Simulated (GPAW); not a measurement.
# Energy-loss spectra of TlCl at finite momentum

What would EELS show for TlCl at finite q? The cell comes from an older database entry, whose edges can differ from later determinations, mostly by under a per cent.

Method: DFT, revPBE, plane-wave PAW (GPAW data sets), scalar-relativistic, RPA, finite momentum transfer, in GPAW 26.7.0.

The database entry behind the starting cell differs from later determinations by our own check (0.1 to 0.3 % short, probably kX units), so it need not match the best structure at ambient conditions.

### 1. The structure

It takes space group Pm-3m (No. 221, cubic). Conventional cell: a = 3.834 Å, b = 3.834 Å, c = 3.834 Å, α = 90.00°, β = 90.00°, γ = 90.00°. Tl has 8 Cl at 3.32 Å nearest. Cl has 8 Tl at 3.32 Å nearest. Farther neighbours and most contacts between anions are not listed.

As a file:

```
Tl Cl
1.0
     3.83400    0.00000    0.00000
     0.00000    3.83400    0.00000
     0.00000    0.00000    3.83400
Tl Cl
1 1
Direct
  0.00000 0.00000 0.00000
  0.50000 0.50000 0.50000
```

### 2. Ground state

The self-consistent density comes first; it also tells whether there is a gap, which decides the occupations and the need for a Drude term.

This step: DFT, revPBE, plane-wave PAW (GPAW data sets), scalar-relativistic, ground state (GPAW 26.7.0).

File gs.py:

```python
from ase import Atoms
from ase.dft.bandgap import bandgap
from gpaw import GPAW, PW, FermiDirac

atoms = Atoms(['Tl', 'Cl'],
              cell=[[3.834000000000, 0.000000000000, 0.000000000000],
                    [0.000000000000, 3.834000000000, 0.000000000000],
                    [0.000000000000, 0.000000000000, 3.834000000000]],
              scaled_positions=[[0.000000000000, 0.000000000000, 0.000000000000],
                                [0.500000000000, 0.500000000000, 0.500000000000]],
              pbc=[True, True, True])
atoms.calc = GPAW(mode=PW(400), xc='revPBE', kpts={'size': (6, 6, 6), 'gamma': True},
                  occupations=FermiDirac(0.05), maxiter=150, txt='gs.txt')
print('energy (eV)', atoms.get_potential_energy())
print('Fermi level (eV)', atoms.calc.get_fermi_level())
print('valence electrons', atoms.calc.get_number_of_electrons())
print('gap (eV)', bandgap(atoms.calc, output=None)[0])
print('direct gap (eV)', bandgap(atoms.calc, direct=True, output=None)[0])
atoms.calc.write('gs.gpw')
```

On the command line:

```
OMP_NUM_THREADS=1 python gs.py
```

Numbers of over 12 decimals in the logs are rounded to 6 here.

Output:

```text
__  _  _
 | _ |_)|_||  |
 |__||  | ||/\| - 26.7.0

Versions:
  Python: 3.12.14
  ASE:    3.29.0
  Numpy:  2.5.5
  Scipy:  1.18.1
  Libxc:  7.0.0

Input parameters:
  mode=PW(ecut=400.0),
  kpts=MonkhorstPack(size=(6, 6, 6), gamma=True),
  maxiter=150,
  occupations=Occupations(name='fermi-dirac', width=0.05, fixmagmom=False),
  xc=XC(name='revPBE')

Diagonalizing LCAO Hamiltonian
Converting LCAO to pw mode
[...]
|          2 |        -6.583 |     2.000 |
|          3 |        -6.344 |     2.000 |
[...]
|         11 |        11.215 |     0.000 |
|         12 |        11.215 |     0.000 |

Gap: 2.143 eV
Transition (v -> c):
  (s=0, k=10, n=9, [0.50, 0.00, 0.00]) -> (s=0, k=10, n=10, [0.50, 0.00, 0.00])
No difference between direct/indirect transitions

--- standard output ---
energy (eV) -5.551785
Fermi level (eV) 4.359900
valence electrons 20.0
gap (eV) 2.143100
direct gap (eV) 2.143100
[key lines of the parts left out:]
Converged in 8 steps
Free energy:      -5.551785
dipole moment: (-15.879815, -15.879815, -15.879815)  # |e|*Ang
```

Run time: 6.3 s. Hardware: 1 thread of Intel Xeon Platinum 8488C (Sapphire Rapids), shared host; peak memory 0.13 GiB.

This step gave:

- energy: -5.552 eV
- Fermi energy: 4.360 eV
- gap on the k-mesh: 2.143 eV
- direct gap on the mesh: 2.143 eV
- electrons: 20

There is a gap, 2.14 eV on this mesh (points off the mesh can give less).

### 3. Bands for the response

At the fixed density, many empty bands are solved on the mesh of the response, since the spectrum sums over them.

This step: DFT, revPBE, plane-wave PAW (GPAW data sets), scalar-relativistic, bands at fixed density (GPAW 26.7.0).

File nscf.py:

```python
from ase.dft.bandgap import bandgap
from gpaw import GPAW, FermiDirac

calc = GPAW('gs.gpw').fixed_density(kpts={'size': (9, 9, 9), 'gamma': True}, nbands=45, convergence={'bands': 39},
                                    occupations=FermiDirac(0.001), txt='nscf.txt')
print('gap (eV)', bandgap(calc, output=None)[0])
print('direct gap (eV)', bandgap(calc, direct=True, output=None)[0])
print('top band over the Fermi level (eV)', min(calc.get_eigenvalues(kpt=k)[38] for k in range(len(calc.get_ibz_k_points()))) - calc.get_fermi_level())
calc.write('full.gpw', mode='all')
```

On the command line:

```
OMP_NUM_THREADS=1 python nscf.py
```

Output:

```text
Diagonalizing LCAO Hamiltonian
Converting LCAO to pw mode
convergence criteria:
- Maximum integral of absolute [eigenst]ate change: 4e-08 eV^2 / valence electron
maximum number of iterations: 150

SCF iterations
|iter     |      energy | eigst |  dens |
|iter:   1||             | +3.53 |       |
|iter:   2||             | +2.19 |       |
|iter:   3||             | +1.25 |       |
[...]
|iter:  13||             | -6.85 |       |
|iter:  14||             | -7.30 |       |
|iter:  15||             | -7.74c|       |
SCF steps: 15
  __  _  _
 | _ |_)|_||  |
 |__||  | ||/\| - 26.7.0

Versions:
  Python: 3.12.14
  ASE:    3.29.0
  Numpy:  2.5.5
  Scipy:  1.18.1
  Libxc:  7.0.0

Input parameters:
  mode=PW(ecut=400.0),
  convergence={'bands': 39},
  gpts=array([18, 18, 18]),
  kpts=MonkhorstPack(size=(9, 9, 9), gamma=True),
  maxiter=150,
  nbands=45,
  occupations=Occupations(name='fermi-dirac', width=0.001, fixmagmom=False),
  parallel={},
  xc=XC(name='revPBE')

--- standard output ---
gap (eV) 2.426893
direct gap (eV) 2.426893
top band over the Fermi level (eV) 30.283477
```

The job ended after 34 s (1 thread; peak memory 0.17 GiB).

Numbers from this step:

| Item | Value |
| --- | --- |
| gap on the k-mesh | 2.427 eV |
| direct gap on the mesh | 2.427 eV |

### 4. Loss at finite momentum

The inverse dielectric function at finite momentum is what electrons and inelastic X-rays measure.

This step: DFT, revPBE, plane-wave PAW (GPAW data sets), scalar-relativistic, RPA, finite momentum transfer (GPAW 26.7.0).

File eels.py:

```python
import numpy as np
from gpaw.response.df import DielectricFunction

df = DielectricFunction('full.gpw', frequencies={'type': 'nonlinear', 'domega0': 0.03, 'omega2': 8},
                        ecut=50,
                        eta=0.05,
                        nbands=39,
                        txt='df.txt')
for i, q_c in enumerate([[0.1111111111, 0.1111111111, 0.0000000000], [0.3333333333, 0.3333333333, 0.0000000000], [0.4444444444, 0.4444444444, 0.0000000000], [0.7777777778, 0.7777777778, 0.0000000000], [1.0000000000, 1.0000000000, 0.0000000000]]):
    df.get_eels_spectrum(xc='RPA', q_c=np.array(q_c), filename=f'eels_{i}.csv')
```

On the command line:

```
OMP_NUM_THREADS=1 python eels.py
```

Output:

```text
Using integrator: PointIntegrator
NonLinearFrequencyDescriptor(from 0.000 to 50.231 eV, 466 points)
Nonperiodic BCs:  [False False False]
Using integrator: PointIntegrator
NonLinearFrequencyDescriptor(from 0.000 to 50.231 eV, 466 points)
Nonperiodic BCs:  [False False False]

Calculating chi0 body with:
    Ground state adapter containing:
    Number of spins: 1
    Number of kpoints: 729
    Number of irreducible kpoints: 35
    Number of completely occupied states: 10
    Number of partially occupied states: 10

    Linear response parametrization:
    q_c: [0.1111111111, 0.1111111111, 0.0]
    Number of frequency points: 466
    Planewave cutoff: 50.0
    Number of bands: 39
    Number of planewaves: 45
    Broadening (eta): 0.05

Integrating chi0 body.

Symmetries of q_c:
    Direct symmetries (Uq -> q): 4
    Indirect symmetries (TUq -> q): 0
In total 4 allowed symmetries.

225 groups of equivalent kpoints. 69.135802% reduction.

Integral kind: spectral function
```

It took 40 s on 1 thread; peak memory 0.26 GiB.

Numbers from this step:

- centre of weight of the strongest loss peak in the window: 17.88 eV

The loss function −Im 1/ε(q,E) has structure finer than the step of the table below, so its rows give means over 2 eV, whole bins alone (the curve runs from 0 to 29.9 eV). Peaks (eV: height): q = 0.26 Å⁻¹ 9.2: 1.09, 15.9: 0.870, 17.8: 1.84, 25.6: 0.881; q = 0.77 Å⁻¹ 17.7: 1.09, 20.6: 1.14, 21.5: 0.916, 25.9: 0.837; q = 1.03 Å⁻¹ 9.4: 0.443, 10.3: 0.433, 20.4: 1.05, 26.1: 0.85; q = 1.80 Å⁻¹ 12.3: 0.167, 23.4: 0.454, 26.8: 0.589, 28.7: 0.603.

The momentum lies along (0.71, 0.71, 0.00); shown as far as the bands summed reach, 30 eV. Table of loss function −Im 1/ε(q,E) by energy loss; means over each step:

```csv
energy loss (eV),q = 0.26 Å⁻¹,q = 0.77 Å⁻¹,q = 1.03 Å⁻¹,q = 1.80 Å⁻¹
2,0.00496,9.5e-4,9.5e-4,3.8e-4
4,0.0458,0.0207,0.0136,0.0108
6,0.168,0.109,0.0854,0.0451
8,0.371,0.216,0.152,0.0941
10,0.630,0.479,0.338,0.0814
12,0.622,0.296,0.223,0.114
14,0.581,0.413,0.310,0.148
16,0.717,0.587,0.435,0.169
18,1.13,0.876,0.648,0.231
20,0.798,0.977,0.910,0.288
22,0.682,0.740,0.731,0.347
24,0.521,0.561,0.602,0.401
26,0.749,0.686,0.716,0.502
28,0.536,0.569,0.575,0.535
```

### 5. Summary of results

| Quantity | Value |
| --- | --- |
| centre of weight of the strongest loss peak in the window (loss at finite momentum, q = 0.26 per Å) | 17.9 eV |

In words: At q = 0.26 Å⁻¹ the loss function has distinct maxima near 9.2 eV, 15.9 eV, 17.8 eV and 25.6 eV. Heights and fine structure depend on the k-mesh and the broadening typed. Spin-orbit coupling is left out although heavy atoms are present. The window ends at 30 eV, and stronger loss can lie above it. Excitons are missing, and the revPBE gap sets the onset of loss too low as a rule.

[Machine, clock and banner lines and Python warnings are left out of the logs.]

[Logs are printed without paths, hosts, clocks, repeated set-up lines and the standing remarks that a program may print on its own settings, such as how far it seeks lower states.]

[Hosts, paths, dates, database ids (printed as entryN), source tags and the programs' standing remarks are cut or masked in the printed files.]
